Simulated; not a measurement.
# SnO2 (P4_2/mnm): Hf_Sn, q = 0, part 2 of 2

Wanted: the geometry of Hf_Sn at charge 0 in SnO2 (P4_2/mnm), and the states that it brings. We take a cell of 72 host atoms with 1 Sn taken out and 1 Hf put in.

Plane-wave PAW DFT, r2SCAN; relaxation and single points of a defect supercell.

So far: Set-up; Geometry, r2SCAN.

### 3. Levels and charges at this geometry

Level of this step: plane-wave PAW DFT, r2SCAN; single point of a neutral defect supercell on the structure relaxed with r2SCAN; PAW set soft_1.

Defect states can disperse in a cell of this size, so the energy is taken again at a 2×2×2 shifted mesh, on the relaxed structure. This run also reports how far each state near the gap is spread.

The sampling is now a 2×2×2 shifted mesh.

q0.point/input.yaml

```yaml
crystal:
  checkpoint: "../q0.relax.run"
  host: checkpoint
basis:
  ecutwfc: 500
  xc_grid: 2
hamiltonian:
  xc: r2scan
  pseudopotentials: { kind: paw, paw: { folder: soft_1 } }
kpoints:
  mp_grid: { grid: [2, 2, 2], shift: [0.5, 0.5, 0.5] }
scf:
  occupations: { method: fermi_dirac, width: 0.01 }
  max_iter: 60
output:
  forces: true
  eigenvalues: true
  charged_corrections:
    epsilon: [4.6, 4.6, 4.91]
    static_epsilon: [13.48, 13.48, 10.42]
    defect_position: [0.5, 0.5, 0.666667]
  eigenstates: { localisation: true }
  populations: true
  band_densities: [{ bands: [v1, v1] }, { bands: [c1, c1] }]
  write_density: true
  write_potential: true
  volumetric_format: npy
  elf: true
checkpoint:
  read: "../q0.relax.run"
  write: "../q0.point.run"
  compress: false
  write_wavefunctions: false
  write_every: 100000
```

Started as:

```console
$ dft run input.yaml --threads 4 --pin off --max-ram 15073MiB --backend cpu --events-out ev --progress --plain --runs-dir out
```

Numbers of over 12 decimals in the logs are rounded to 6 here.

Log:

```text
[...]
crystal.checkpoint: the structure is that of <dir>, a `relax` run, at its step 4: its result, under r2scan at a charge of 0 e; 72 atoms read, 0 with a starting moment; crystal.structure_sha256 for this input is
[...]
Crystal: 72 atoms, lattice volume = 869.415 Å³
Basis set: ecut = 500 eV, 22119 PW (Γ), exchange–correlation on 144×144×144 points (8 copies of the dense FFT grid, shifted against one another)
Bands: 390, of which v1, the nominal top of the filled ones, is band 318 counted from 1 (317 counted from 0)
Symmetry: 1 space group operations
[...]
k-points: 4 of 8 (time reversal used)
[...]
Stability of the state it starts from, as read at its close in the unpolarized treatment: not read negative (Ritz values of 1 − χ₀K, real part plus size of imaginary part, from 1.0 to 1.4, by its mixing steps under no symmetry)
[...]
SCF iter   5: F=-181931.376811 eV  HF=-181931.376811 eV  |F-HF|=2.35e-8  |Δ(HF+E_count)|=   5.15e-8  Δρ=2.80e-6  dr2=5.01e-8  dr2_τ=6.52e-9  ethr=1.57e-11  ⟨swp⟩=13.0  Hψ=11537  notcnv=0
SCF 1 converged in 5 iterations: F = -181931.376811 eV  dr2 = 5.01e-8
[...]
SCF converged after 5 iterations
Free energy (F): -181931.376811 eV
[...]
Internal energy: -181931.376811 eV  (E = F + TS)
E sigma→0 (E₀):  -181931.376811 eV
Fermi energy:    10.445989 eV
[...]
--- Forces (eV/Å), atoms counted from 1 ---
  atom   1  Sn    -0.00141193    -0.00166511    -0.00293427
  atom   2  Sn     0.00078314     0.00615735     0.00496113
  [... 15 atoms left out ...]
  atom  18  O     -0.00067161    -0.00207543     0.00190590
  [... 9 atoms left out ...]
  atom  28  O     -0.00399692     0.00117189    -0.00289477
  [... 5 atoms left out ...]
  atom  34  O     -0.00165682     0.00452080     0.00220524
  [... 10 atoms left out ...]
  atom  45  O      0.00202801    -0.00454820    -0.00275421
  [... 5 atoms left out ...]
  atom  51  O      0.00616485     0.00013160     0.00285907
  [... 1 atom left out ...]
  atom  53  O      0.00349442     0.00343157    -0.00135124
  [... 2 atoms left out ...]
  atom  56  Sn    -0.00231030    -0.00376492    -0.00286657
  [... 5 atoms left out ...]
  atom  62  Sn    -0.00126391    -0.00380578     0.00415101
  [... 5 atoms left out ...]
  atom  68  Hf    -0.00091768     0.00007493    -0.00017834
  [... 2 atoms left out ...]
  atom  71  O      0.00187131     0.00083490    -0.00126626
  [... 1 atom left out ...]
  max |Σ_I F_I| component: 1.77e-3 eV/Å
--- Band table (eV) ---
[...]
[... further k-points left out ...]
--- Löwdin populations: 72 sites ---
  site symbol       q [e]
     0     Sn     12.1433
     1     Sn     12.1417
  [... 15 atoms left out ...]
    17      O      6.8164
  [... 9 atoms left out ...]
    27      O      6.8185
  [... 5 atoms left out ...]
    33      O      6.8185
  [... 10 atoms left out ...]
    44      O      6.8185
  [... 5 atoms left out ...]
    50      O      6.8185
  [... 1 atom left out ...]
    52      O      6.8636
  [... 2 atoms left out ...]
    55     Sn     12.1361
  [... 5 atoms left out ...]
    61     Sn     12.1361
  [... 5 atoms left out ...]
    67     Hf     24.4164
  [... 2 atoms left out ...]
    70      O      6.8165
  [... 1 atom left out ...]
  spilling = 0.004899 (of n_electrons = 636.000000)
--- Band densities, each state counted as filled ---
  window                                       electrons  max residual (eV)  cut levels
  bands: [v1, v1]                               2.000000             1.4e-9           0
  bands: [c1, c1]                               2.000000             2.4e-4           0
```

The job ended after 3.2 min (4 threads of Arm Neoverse V1, shared host; peak memory 7.4 GiB; 13 min of CPU time).

Reading the cycles: dr2 is the Hartree energy of the density residual (eV), the measure of convergence; HF is the Harris–Foulkes estimate of the energy, which meets the free energy F at convergence.

Under r2SCAN at a 2×2×2 shifted mesh the largest force component on this structure is 0.01 eV/Å.

States next to the filling edge at the first k-point, on the run's own zero (eigenstates.tsv). The participation number counts the atoms that a state is spread over, of 72; bands count from 0.

| spin | band | energy (eV) | occupation | participation | largest share on | share |
| --- | --- | --- | --- | --- | --- | --- |
| both | 312 | 8.440 | 2.00 | 38.0 | O18 | 0.05 |
| both | 313 | 8.446 | 2.00 | 39.2 | O47 | 0.04 |
| both | 314 | 8.530 | 2.00 | 34.9 | O6 | 0.05 |
| both | 315 | 8.542 | 2.00 | 34.4 | O53 | 0.04 |
| both | 316 | 8.554 | 2.00 | 48.9 | O45 | 0.03 |
| both | 317 | 8.878 | 2.00 | 48.9 | O10 | 0.02 |
| both | 318 | 12.014 | 0.00 | 68.5 | Sn1 | 0.02 |
| both | 319 | 13.448 | 0.00 | 47.3 | Sn26 | 0.04 |
| both | 320 | 13.469 | 0.00 | 39.5 | Hf68 | 0.08 |
| both | 321 | 13.732 | 0.00 | 59.0 | Sn67 | 0.04 |
| both | 322 | 14.127 | 0.00 | 21.9 | Hf68 | 0.18 |

Under r2SCAN at the first k-point of a 2×2×2 shifted mesh, the highest filled state is spread over 49 of 72 atoms, and the lowest empty one, 3.14 eV above it, is spread over 69 of 72 atoms.

Valence electrons by atom (Löwdin), nearest atoms first, with the excess over far atoms of the same element, which can also hold differences between inequivalent host sites (the log counts sites from 0):

| atom | distance from the centre (Å) | electrons | excess |
| --- | --- | --- | --- |
| Hf68 | 0.01 | 24.416 | - |
| O18 | 2.07 | 6.816 | -0.047 |
| O45 | 2.08 | 6.818 | -0.045 |
| O51 | 2.08 | 6.818 | -0.045 |
| O71 | 2.08 | 6.816 | -0.047 |
| O28 | 2.08 | 6.819 | -0.045 |
| O34 | 2.08 | 6.819 | -0.045 |
| Sn62 | 3.21 | 12.136 | -0.006 |

Smooth density of the highest filled band in the ab plane at fractional z = 0.667, through the centre, with atoms of Sn and O and Hf within 0.45 Å of it.

Ten steps, logarithmic in the rise over the least value, from '_' (0.000 Å⁻³) to '@' (0.072 Å⁻³), each cell a mean:
```
______________..::::..__________________..::::..______
____________..--++++--________________..::==++==..____
____________::++%%@@==::..____________..==##@@##::::..
____________::++%%@@@@**--..__________..--**%%@@%%++::
______________....##%%**--..______..____....==%%##++::
__..::----..____..==++==::....::----::______--====--..
..::++##**::______......____..==**##++________......__
..--**@@%%++==..____________::++%%@@##++--..__________
__::==**@@@@**--____________..--++##@@%%==..__________
______--####++::________________..++##**==..__________
______::----::..__________________::----::____________
________......______________________......____________
____________....::::..__________________..::::..______
____________::==++++--________________..::==++==..____
____________--**%%%%==::..____________..==##@@##::::..
____________::++%%@@@@**--..__________..--**%%@@%%++::
______________....%%%%**--..____________....++%%##++::
__..::--::..____..==++==::....::----::______--++==--..
..::++##**::______..::..____..==**##==______........__
..--**@@%%++--..____________::++%%@@**==::____________
__::++**@@@@**::____________..--++##@@##==..__________
______--####++::________________..++##**--..__________
______::----::..________________..--==--::____________
________......______________________......____________
```
Columns run along a (9.5 Å), rows up along b (9.5 Å). Atoms in or near the plane, at fractional coordinates: Sn at (0.00, 0.00), O at (0.15, 0.15), O at (0.35, 0.35), Sn at (0.00, 0.50), O at (0.15, 0.65), O at (0.35, 0.85), Sn at (0.50, 0.00), O at (0.65, 0.15), O at (0.85, 0.35), Hf at (0.50, 0.50), O at (0.65, 0.66), O at (0.85, 0.85).

Smooth density of the lowest empty band in the ab plane at fractional z = 0.667, through the centre, with atoms of Sn and O and Hf within 0.45 Å of it.

Values in units of 1e-2 Å⁻³, 13 rows by 16 columns, each cell a mean:
```
 0.3  0.6  0.2  0.1  0.0  0.1  0.3  0.4  0.3  0.6  0.2  0.1  0.0  0.1  0.3  0.4
 0.4  0.3  0.2  0.1  0.3  2.0  0.7  0.3  0.4  0.3  0.1  0.1  0.2  1.8  0.8  0.2
 0.1  0.1  0.1  0.1  0.2  1.3  0.4  0.0  0.1  0.1  0.0  0.1  0.1  0.9  0.4  0.0
 0.0  0.1  0.8  0.3  0.1  0.1  0.0  0.0  0.0  0.1  1.2  0.7  0.0  0.1  0.0  0.0
 0.2  0.3  2.4  0.8  0.0  0.1  0.1  0.1  0.1  0.2  1.9  1.5  0.0  0.1  0.2  0.3
 0.4  0.4  0.2  0.1  0.0  0.1  0.1  0.0  0.1  0.1  0.1  0.0  0.0  0.1  0.5  0.5
-0.1  0.6  0.3  0.1  0.0  0.1  0.1  0.1  0.2  0.0  0.1  0.0  0.0  0.1  0.5  0.2
 0.6  0.5  0.2  0.0  0.1  0.3  0.2  0.1  0.1  0.1  0.1  0.0  0.1  0.5  0.3  0.5
 0.2  0.1  0.1  0.0  0.7  3.5  0.4  0.1  0.1  0.1  0.1  0.1  0.3  2.6  0.9  0.1
 0.0  0.0  0.1  0.1  0.1  0.5  0.1  0.0  0.0  0.0  0.1  0.1  0.1  0.2  0.1  0.0
 0.1  0.3  1.8  0.5  0.1  0.1  0.1  0.1  0.1  0.2  2.0  0.9  0.1  0.1  0.1  0.1
 0.4  0.2  1.1  0.3  0.0  0.1  0.3  0.5  0.5  0.3  1.1  0.5  0.0  0.1  0.3  0.5
 0.0  0.5  0.1  0.0  0.0  0.2  0.6  0.3  0.0  0.5  0.2  0.0  0.0  0.1  0.5  0.2
```
Columns run along a (9.5 Å), rows up along b (9.5 Å). Atoms in or near the plane, at fractional coordinates: Sn at (0.00, 0.00), O at (0.15, 0.15), O at (0.35, 0.35), Sn at (0.00, 0.50), O at (0.15, 0.65), O at (0.35, 0.85), Sn at (0.50, 0.00), O at (0.65, 0.15), O at (0.85, 0.35), Hf at (0.50, 0.50), O at (0.65, 0.66), O at (0.85, 0.85).

ELF in the ab plane at fractional z = 0.667, through the centre, with atoms of Sn and O and Hf within 0.45 Å of it. It is the smooth field of the valence electrons, not physical close to the nuclei.

Values, 13 rows by 16 columns, each cell a mean:
```
0.08 0.16 0.06 0.04 0.35 0.54 0.33 0.11 0.08 0.16 0.06 0.04 0.35 0.55 0.34 0.11
0.11 0.07 0.03 0.14 0.74 0.65 0.75 0.35 0.11 0.07 0.03 0.14 0.74 0.65 0.75 0.36
0.03 0.08 0.15 0.11 0.51 0.70 0.79 0.40 0.03 0.08 0.16 0.11 0.49 0.71 0.79 0.40
0.15 0.67 0.75 0.54 0.15 0.25 0.24 0.05 0.16 0.67 0.74 0.58 0.16 0.23 0.23 0.05
0.22 0.75 0.58 0.78 0.35 0.03 0.03 0.04 0.19 0.74 0.59 0.77 0.36 0.03 0.04 0.07
0.11 0.32 0.64 0.61 0.16 0.02 0.11 0.55 0.63 0.37 0.63 0.62 0.15 0.03 0.12 0.13
0.01 0.15 0.10 0.05 0.10 0.19 0.26 0.82 0.84 0.49 0.06 0.05 0.09 0.20 0.17 0.05
0.14 0.13 0.05 0.09 0.63 0.78 0.56 0.38 0.43 0.13 0.03 0.10 0.64 0.77 0.61 0.21
0.06 0.04 0.03 0.15 0.72 0.58 0.79 0.45 0.03 0.03 0.03 0.14 0.70 0.59 0.78 0.45
0.05 0.35 0.48 0.24 0.28 0.61 0.59 0.21 0.05 0.36 0.49 0.25 0.25 0.59 0.60 0.20
0.24 0.79 0.64 0.72 0.24 0.06 0.04 0.03 0.23 0.79 0.63 0.72 0.26 0.05 0.04 0.03
0.18 0.59 0.72 0.79 0.29 0.03 0.08 0.14 0.18 0.58 0.72 0.79 0.30 0.03 0.08 0.14
0.03 0.17 0.32 0.27 0.05 0.05 0.15 0.07 0.03 0.17 0.31 0.26 0.05 0.05 0.15 0.07
```
Columns run along a (9.5 Å), rows up along b (9.5 Å). Atoms in or near the plane, at fractional coordinates: Sn at (0.00, 0.00), O at (0.15, 0.15), O at (0.35, 0.35), Sn at (0.00, 0.50), O at (0.15, 0.65), O at (0.35, 0.85), Sn at (0.50, 0.00), O at (0.65, 0.15), O at (0.85, 0.35), Hf at (0.50, 0.50), O at (0.65, 0.66), O at (0.85, 0.85).

### 4. Results

```yaml
charge: 0
total_moment: none, the run has no spin polarisation
energy_gained_in_the_first_finished_relaxation_of_this_state_as_set_up: 1.58 eV, from the randomly displaced start
largest_displacement_from_the_ideal_sites: 0.02 Å
neighbours_of_hf68: O 2.08, O 2.08, O 2.08, O 2.08, O 2.08, O 2.08 Å
move_of_hf68_off_its_site: 0.00 Å
highest_filled_state_at_the_first_k_point: spread over 49 of 72 atoms
lowest_empty_state_at_the_first_k_point: 3.14 eV above it, spread over 69 of 72 atoms
```

**Reading.** At charge 0 the cell relaxes by 1.58 eV from its start (a figure that depends in part on that start) in its first finished relaxation; after the last one (r2SCAN) atoms stand up to 0.02 Å from the ideal sites; at the first k-point the highest filled state is spread over 49 of 72 atoms and the lowest empty one lies 3.14 eV above it. place-levels (r2SCAN) holds charge 0 at 0 μB, and puts (+1/0) at 0.00 eV (with band filling) and (0/−1) at 1.81 eV (with band filling) above the valence top, with a gap of 1.80 eV. The energy fell by 1.583 eV from the randomly displaced start; against the sites as typed, O18 ends farthest off, by 0.02 Å, once the mean shift is taken out. What this leaves open: r2SCAN makes the gap too small and tends to spread out bound carriers; spin–orbit coupling, which can matter with heavy atoms, is left out.

[Logs are printed without paths, hosts, clocks, repeated set-up lines and the standing remarks that a program may print on its own settings, such as how far it seeks lower states.]

[Hosts, paths, dates, database ids (printed as entryN), source tags and the programs' standing remarks are cut or masked in the printed files.]

[A defect's name tells the site on which it was built; relaxed atoms can leave that site.]

[For some hosts the program warned that the k-mesh of the response run may be too coarse for force constants and the static dielectric constant; such warnings are not shown here.]
